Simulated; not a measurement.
# Ru_Al in AlN (P6_3mc), charge +2, part 2 of 2

Aim: the structure, spin and electronic states of Ru_Al in AlN (P6_3mc) with charge +2. The model is a cell of 72 host atoms with 1 Al taken out and 1 Ru put in.

Plane-wave PAW DFT, r2SCAN; relaxation and single points of a defect supercell at fixed charge in a uniform background.

So far: The structure; Geometry, r2SCAN.

## 2. Geometry, r2SCAN (continued)

Level of this step: plane-wave PAW DFT, r2SCAN; relaxation of all atoms of a defect supercell at fixed charge in a uniform background; PAW set soft_1.

The steps of the relaxation:

| step | energy less that of the first step (eV) | largest force component (eV/Å) |
| --- | --- | --- |
| 1 | 0.0000 | 2.4134 |
| 2 | -2.2433 | 1.0236 |
| 3 | -2.8790 | 0.8372 |
| 4 | -2.9152 | 0.3538 |
| 5 | -2.9337 | 0.0724 |
| 6 | -2.9343 | 0.0301 |
| 7 | -2.9344 | 0.0029 |

The atoms that moved most (Å, from the sites as typed, ahead of the random displacement, the mean shift of all atoms taken out):

| atom | dx | dy | dz | length |
| --- | --- | --- | --- | --- |
| N43 | 0.044 | 0.097 | -0.003 | 0.107 |
| N11 | -0.062 | -0.087 | -0.004 | 0.106 |
| Al33 | 0.016 | -0.009 | -0.082 | 0.084 |
| Al66 | 0.063 | 0.045 | 0.027 | 0.082 |
| Al2 | -0.007 | -0.077 | 0.026 | 0.082 |
| Ru34 | -0.020 | 0.012 | -0.076 | 0.079 |
| Al9 | -0.027 | -0.028 | -0.061 | 0.073 |
| Al41 | 0.011 | 0.037 | -0.061 | 0.072 |

The largest force component ends at 0.0029 eV/Å, within the tolerance of 0.02 eV/Å. The energy fell by 2.93 eV, counted from the randomly displaced start.

Neighbours of Ru34 at the end:

| atom | distance (Å) |
| --- | --- |
| N35 | 1.911 |
| N40 | 1.925 |
| N11 | 1.950 |
| N43 | 1.950 |
| N36 | 2.949 |
| Al41 | 3.071 |
| Al9 | 3.072 |
| Al33 | 3.098 |
| Al42 | 3.142 |
| Al10 | 3.142 |

## 3. Levels and charges at this geometry

The relaxed structure is kept and the sampling changed to a 2×2×2 shifted mesh. This run also reports how far each state near the gap is spread, and the spin density at the nuclei.

The sampling is now a 2×2×2 shifted mesh.

The input, qp2_M3.point/input.yaml:

```yaml
crystal:
  checkpoint: "../qp2_M3.relax.run"
  host: checkpoint
total_charge: 2
basis:
  ecutwfc: 500
  xc_grid: 2
hamiltonian:
  xc: r2scan
  pseudopotentials: { kind: paw, paw: { folder: soft_1 } }
kpoints:
  mp_grid: { grid: [2, 2, 2], shift: [0.5, 0.5, 0.5] }
magnetization:
  spin_polarized: true
  initial_magnetization: 3
  spin_locking: { lock_magnetization: hard }
scf:
  occupations: { method: fermi_dirac, width: 0.01 }
  max_iter: 80
output:
  forces: true
  eigenvalues: true
  charged_corrections:
    epsilon: [4.49, 4.49, 4.72]
    static_epsilon: [8.15, 8.15, 9.65]
    defect_position: [0.444444, 0.555556, 0.499602]
  eigenstates: { localisation: true }
  populations: true
  efg: {}
checkpoint:
  read: "../qp2_M3.relax.run"
  write: "../qp2_M3.point.run"
  compress: false
  write_wavefunctions: false
  write_every: 100000
```

Run with:

```console
$ dft run input.yaml --threads 4 --pin off --max-ram 15073MiB --backend cpu --events-out ev --progress --plain --runs-dir out
```

Numbers of over 12 decimals in the logs are rounded to 6 here.

The log of the run:

```text
[...]
crystal.checkpoint: the structure is that of <dir>, a `relax` run, at its step 7: its result, under r2scan at a charge of 2 e; 72 atoms read, 1 with a starting moment; crystal.structure_sha256 for this input is
Ru: output.efg is read without spin–orbit coupling, which moves field gradients at and beside such atoms by some per cent and up to a factor of two; PAW files take it under magnetization.noncollinear and magnetization.spin_orbit
[...]
Crystal: 72 atoms, lattice volume = 748.907 Å³
Basis set: ecut = 500 eV, 18913 PW (Γ), exchange–correlation on 144×144×150 points (8 copies of the dense FFT grid, shifted against one another)
Bands: 223, of which v1, the nominal top of the filled ones, is band 150 counted from 1 (149 counted from 0)
Symmetry: 1 space group operations
[...]
k-points: 4 of 8 (time reversal used)
[...]
Stability of the state it starts from, as read at its close in the collinear treatment: not read, because the mixer in use, unlike msr1, does not test its closes by its own steps (another_mixer); its run was given moments
Starting moments: Σ|m| = 3 μB on 1 of 72 sites; this step starts from the density that it was given
[...]
SCF iter   9: F=-38786.355942 eV  HF=-38786.355942 eV  |F-HF|=7.94e-9  |Δ(HF+E_count)|=   1.36e-7  Δρ=2.04e-6 (↑1.64e-6 ↓2.04e-6)  dr2=4.60e-8  dr2_τ=8.64e-10  dr2_m=3.18e-9  M=3.000 μB ∫|m|=3.163 μB  ethr=3.34e-11  ⟨swp⟩=8.6  Hψ=6867  notcnv=0
SCF 1 converged in 9 iterations: F = -38786.355942 eV  dr2 = 4.60e-8
[...]
this state was not tested for a lower state beside it, because the mixer in use, unlike msr1, does not test its closes by its own steps (another_mixer; see scf.mixing.algorithm and scf.lower_state_search)
SCF converged after 9 iterations
Magnetization: 3.0000 μB (151.0000 up, 148.0000 down)
Absolute magnetization: 3.1659 μB (∫|ρ↑−ρ↓|, with the PAW one-centre terms)
[...]
Per-site moments (μB) at R_I (Å): [(2.356968982755081e-5, 0.775725), (0.00498364, 0.767401), (0.00222251, 0.769418), [... 69 left out ...]
Free energy (F): -38786.355942 eV
[...]
Internal energy: -38786.355942 eV  (E = F + TS)
E sigma→0 (E₀):  -38786.355942 eV
Fermi energy:    8.596084 (↑ 8.883333, ↓ 7.750175) eV
[...]
--- Forces (eV/Å), atoms counted from 1 ---
  atom   1  Al     0.03110200    -0.01641432    -0.02234628
  atom   2  Al     0.02857902     0.01608092     0.00557924
  [... 6 atoms left out ...]
  atom   9  Al     0.03352391    -0.01282448    -0.01772240
  [... 1 atom left out ...]
  atom  11  N     -0.03066831    -0.05218540    -0.01793997
  [... 1 atom left out ...]
  atom  13  Al     0.02086904    -0.00987279    -0.01313571
  [... 20 atoms left out ...]
  atom  34  Ru     0.01583898    -0.00776908     0.01967053
  atom  35  N      0.01225821    -0.01002959     0.01369950
  atom  36  N     -0.04103213     0.02711730     0.02650403
  atom  37  Al     0.02965227    -0.01837876    -0.02921974
  [... 2 atoms left out ...]
  atom  40  N     -0.03871671     0.01470077    -0.01385974
  [... 2 atoms left out ...]
  atom  43  N      0.02491924     0.05169562    -0.02758918
  [... 1 atom left out ...]
  atom  45  Al     0.01503674    -0.00993769    -0.01350766
  [... 27 atoms left out ...]
  max |Σ_I F_I| component: 1.19e-2 eV/Å
--- PAW observables at the nuclei: V_zz in 10²¹ V/m², potentials from the cell's mean, atoms counted from 1 ---
  [... 16 lines on atoms farther from the defect left out ...]
  atom   9  Al V_zz =    +2.830104   η = 0.4105   by run symmetry: allowed
            electrostatic potential = -1230.982306 V   contact ρ = 10108.206096 e/Å³   contact ρ_s (e/Å³): all electrons +0.080768, valence +0.074806
  [... 2 lines on atoms farther from the defect left out ...]
  atom  11  N  V_zz =    +2.729952   η = 0.4551   by run symmetry: allowed
[...]
atom  13  Al V_zz =    +2.430099   η = 0.3061   by run symmetry: allowed
[...]
atom  34  Ru V_zz =   -22.395225   η = 0.7329   by run symmetry: allowed
[...]
atom  35  N  V_zz =    +5.438541   η = 0.2125   by run symmetry: allowed
[...]
atom  36  N  V_zz =    +1.237924   η = 0.0858   by run symmetry: allowed
[...]
atom  37  Al V_zz =    +2.527598   η = 0.2525   by run symmetry: allowed
[...]
atom  40  N  V_zz =    +4.804340   η = 0.2135   by run symmetry: allowed
[...]
atom  43  N  V_zz =    +2.686031   η = 0.4610   by run symmetry: allowed
[...]
atom  45  Al V_zz =    +2.421251   η = 0.3084   by run symmetry: allowed
[...]
F Makov-Payne    = n/a  (the rows are of the electrons' constant alone; dft place-levels tells what screens the charge)
[...]
--- Band table (eV; the first three rows and the last of 8) ---
[...]
[... further k-points left out ...]
--- Löwdin populations: 72 sites ---
  site symbol       q [e]    m [muB]
     0     Al      1.8423    -0.0001
     1     Al      1.8597     0.0135
  [... 6 atoms left out ...]
     8     Al      1.8647     0.0070
  [... 1 atom left out ...]
    10      N      5.8925     0.2781
  [... 1 atom left out ...]
    12     Al      1.8601     0.0086
  [... 20 atoms left out ...]
    33     Ru     14.6061     1.8597
    34      N      5.8000     0.1448
    35      N      6.0513    -0.0079
    36     Al      1.8582     0.0071
  [... 2 atoms left out ...]
    39      N      5.8068     0.1516
  [... 2 atoms left out ...]
    42      N      5.8934     0.2797
  [... 1 atom left out ...]
    44     Al      1.8599     0.0086
  [... 27 atoms left out ...]
  spilling = 0.008023 (of n_electrons = 299.000000)
```

The job ended after 2.9 min (4 threads of Arm Neoverse V1, shared host; peak memory 4.7 GiB).

The column dr2 measures how far the density is from self-consistency, as an energy; F and HF (Harris–Foulkes) agree once it is small.

Under r2SCAN at a 2×2×2 shifted mesh the largest force component on this structure is 0.05 eV/Å.

States next to the filling edge at the first k-point, on the run's own zero (eigenstates.tsv). The participation number counts the atoms that a state is spread over, of 72; bands count from 0.

| spin | band | energy (eV) | occupation | participation | largest share on | share |
| --- | --- | --- | --- | --- | --- | --- |
| down | 142 | 6.612 | 1.00 | 33.4 | N55 | 0.06 |
| down | 143 | 6.634 | 1.00 | 33.6 | N39 | 0.06 |
| down | 144 | 6.733 | 1.00 | 42.7 | N36 | 0.05 |
| down | 145 | 6.824 | 1.00 | 34.3 | N23 | 0.06 |
| down | 146 | 6.872 | 1.00 | 36.8 | N56 | 0.05 |
| down | 147 | 6.968 | 1.00 | 38.1 | N20 | 0.04 |
| down | 148 | 8.554 | 0.00 | 2.9 | Ru34 | 0.57 |
| down | 149 | 8.577 | 0.00 | 2.9 | Ru34 | 0.57 |
| down | 150 | 9.694 | 0.00 | 4.0 | Ru34 | 0.46 |
| down | 151 | 9.912 | 0.00 | 3.8 | Ru34 | 0.48 |
| down | 152 | 10.068 | 0.00 | 4.0 | Ru34 | 0.46 |
| up | 145 | 6.780 | 1.00 | 33.8 | Ru34 | 0.08 |
| up | 146 | 6.821 | 1.00 | 33.3 | N23 | 0.06 |
| up | 147 | 6.875 | 1.00 | 32.1 | Ru34 | 0.09 |
| up | 148 | 7.031 | 1.00 | 19.8 | Ru34 | 0.17 |
| up | 149 | 7.073 | 1.00 | 16.2 | Ru34 | 0.20 |
| up | 150 | 8.411 | 1.00 | 4.5 | Ru34 | 0.41 |
| up | 151 | 9.115 | 0.00 | 4.4 | Ru34 | 0.42 |
| up | 152 | 9.477 | 0.00 | 4.3 | Ru34 | 0.43 |
| up | 153 | 13.154 | 0.00 | 58.8 | N43 | 0.04 |
| up | 154 | 13.182 | 0.00 | 65.0 | Al18 | 0.03 |
| up | 155 | 13.254 | 0.00 | 63.9 | Al45 | 0.03 |

Under r2SCAN at the first k-point of a 2×2×2 shifted mesh, the highest filled state is spin up, spread over 4 of 72 atoms, and the lowest empty one, 0.14 eV above it, is spin down, spread over 3 of 72 atoms.

Valence electrons by atom (Löwdin), nearest atoms first, with the excess over far atoms of the same element, which can also hold differences between inequivalent host sites (the log counts sites from 0):

| atom | distance from the centre (Å) | electrons | excess |
| --- | --- | --- | --- |
| Ru34 | 0.08 | 14.606 | - |
| N40 | 1.85 | 5.807 | -0.249 |
| N35 | 1.91 | 5.800 | -0.255 |
| N11 | 1.98 | 5.893 | -0.163 |
| N43 | 1.98 | 5.893 | -0.162 |
| N36 | 3.02 | 6.051 | -0.004 |
| Al37 | 3.12 | 1.858 | 0.012 |
| Al13 | 3.13 | 1.860 | 0.014 |

The largest moments in the atoms' spheres: Ru34 1.36, N43 0.18, N11 0.18, N40 0.12, N35 0.12, N51 0.02 μB.

Contact couplings A = (2/3) μ0 ge μB gN μN ρs / (2S h), for each element's most abundant magnetic isotope:

| atom | isotope | distance from the centre (Å) | contact spin density (e/Å³) | A (MHz) |
| --- | --- | --- | --- | --- |
| Ru34 | 101Ru | 0.08 | -5.38 | 61.2 |
| Al26 | 27Al | 3.15 | 0.188 | 10.8 |
| Al58 | 27Al | 3.15 | 0.187 | 10.7 |
| N43 | 14N | 1.98 | 0.512 | 8.2 |
| N11 | 14N | 1.98 | 0.508 | 8.1 |
| Al2 | 27Al | 3.18 | 0.133 | 7.7 |
| Al66 | 27Al | 3.18 | 0.132 | 7.6 |
| Al45 | 27Al | 3.13 | 0.108 | 6.2 |
| Al13 | 27Al | 3.13 | 0.107 | 6.1 |
| Al33 | 27Al | 3.14 | 0.104 | 6.0 |

From the caveats of place-levels on the r2SCAN run of this state at a 2×2×2 shifted mesh, each cut to its opening words:

- charge +2 (3 μB): it parts from the run that its charge is read beside by 2 carriers, of which the mean alone is read, by its potential at epsilon [4.49, 4.49, 4.72], taken for [...]
- charge +2 (3 μB): its displacements don't fall off away from the defect: farther atoms stand 0.011 Å off the host's places
- charge +2 (3 μB): its moments are held at its close (magnetization.spin_locking), by a field of 0.084 eV a Bohr magneton, and its energy and levels are of the state that this [...]
- charge +2 (3 μB): flagged: stability check not made

## 4. Summary of results

```json
{"charge": "+2", "total moment": "3.00 μB, locked in the input", "energy over the lowest state of this charge, uncorrected": "0.74 eV", "energy gained in the first finished relaxation of this state as set up": "2.93 eV, from the randomly displaced start", "largest displacement from the ideal sites": "0.11 Å", "neighbours of Ru34": "N 1.91, N 1.92, N 1.95, N 1.95, N 2.95, Al 3.07, Al 3.07, Al 3.10 Å", "correction by place-levels, image charge and alignment (r2SCAN)": "1.55 eV", "move of Ru34 off its site": "0.08 Å", "highest filled state at the first k-point": "spin up, spread over 4 of 72 atoms", "lowest empty state at the first k-point": "0.14 eV above it, spin down, spread over 3 of 72 atoms", "largest moment in an atom's sphere": "1.36 μB on Ru34", "largest contact hyperfine coupling": "61 MHz (101Ru, Ru34)"}
```

**Reading.** At charge +2 the cell relaxes by 2.93 eV from its start (a figure that depends in part on that start) in its first finished relaxation; after the last one (r2SCAN) atoms stand up to 0.11 Å from the ideal sites; at the first k-point the highest filled state is spread over 4 of 72 atoms and the lowest empty one lies 0.14 eV above it. place-levels (r2SCAN) holds charge +2 at 1 μB (lowest) and 3 μB (0.75 eV over the lowest), and puts (+2/+1) at 0.45 eV above the valence top, with a gap of 4.88 eV. Another run of this charge, with another spin or start, lies 0.74 eV lower under r2SCAN at a 2×2×2 shifted mesh, so this is not the ground state. The energy fell by 2.934 eV from the randomly displaced start; against the sites as typed, N43 ends farthest off, by 0.11 Å, once the mean shift is taken out. Keep in mind: r2SCAN makes the gap too small and tends to spread out bound carriers; spin–orbit coupling, which can matter with heavy atoms, is left out.

[Logs are printed without paths, hosts, clocks, repeated set-up lines and the standing remarks that a program may print on its own settings, such as how far it seeks lower states.]

[Hosts, paths, dates, database ids (printed as entryN), source tags and the programs' standing remarks are cut or masked in the printed files.]

[A defect's name tells the site on which it was built; relaxed atoms can leave that site.]

[For some hosts the program warned that the k-mesh of the response run may be too coarse for force constants and the static dielectric constant; such warnings are not shown here.]
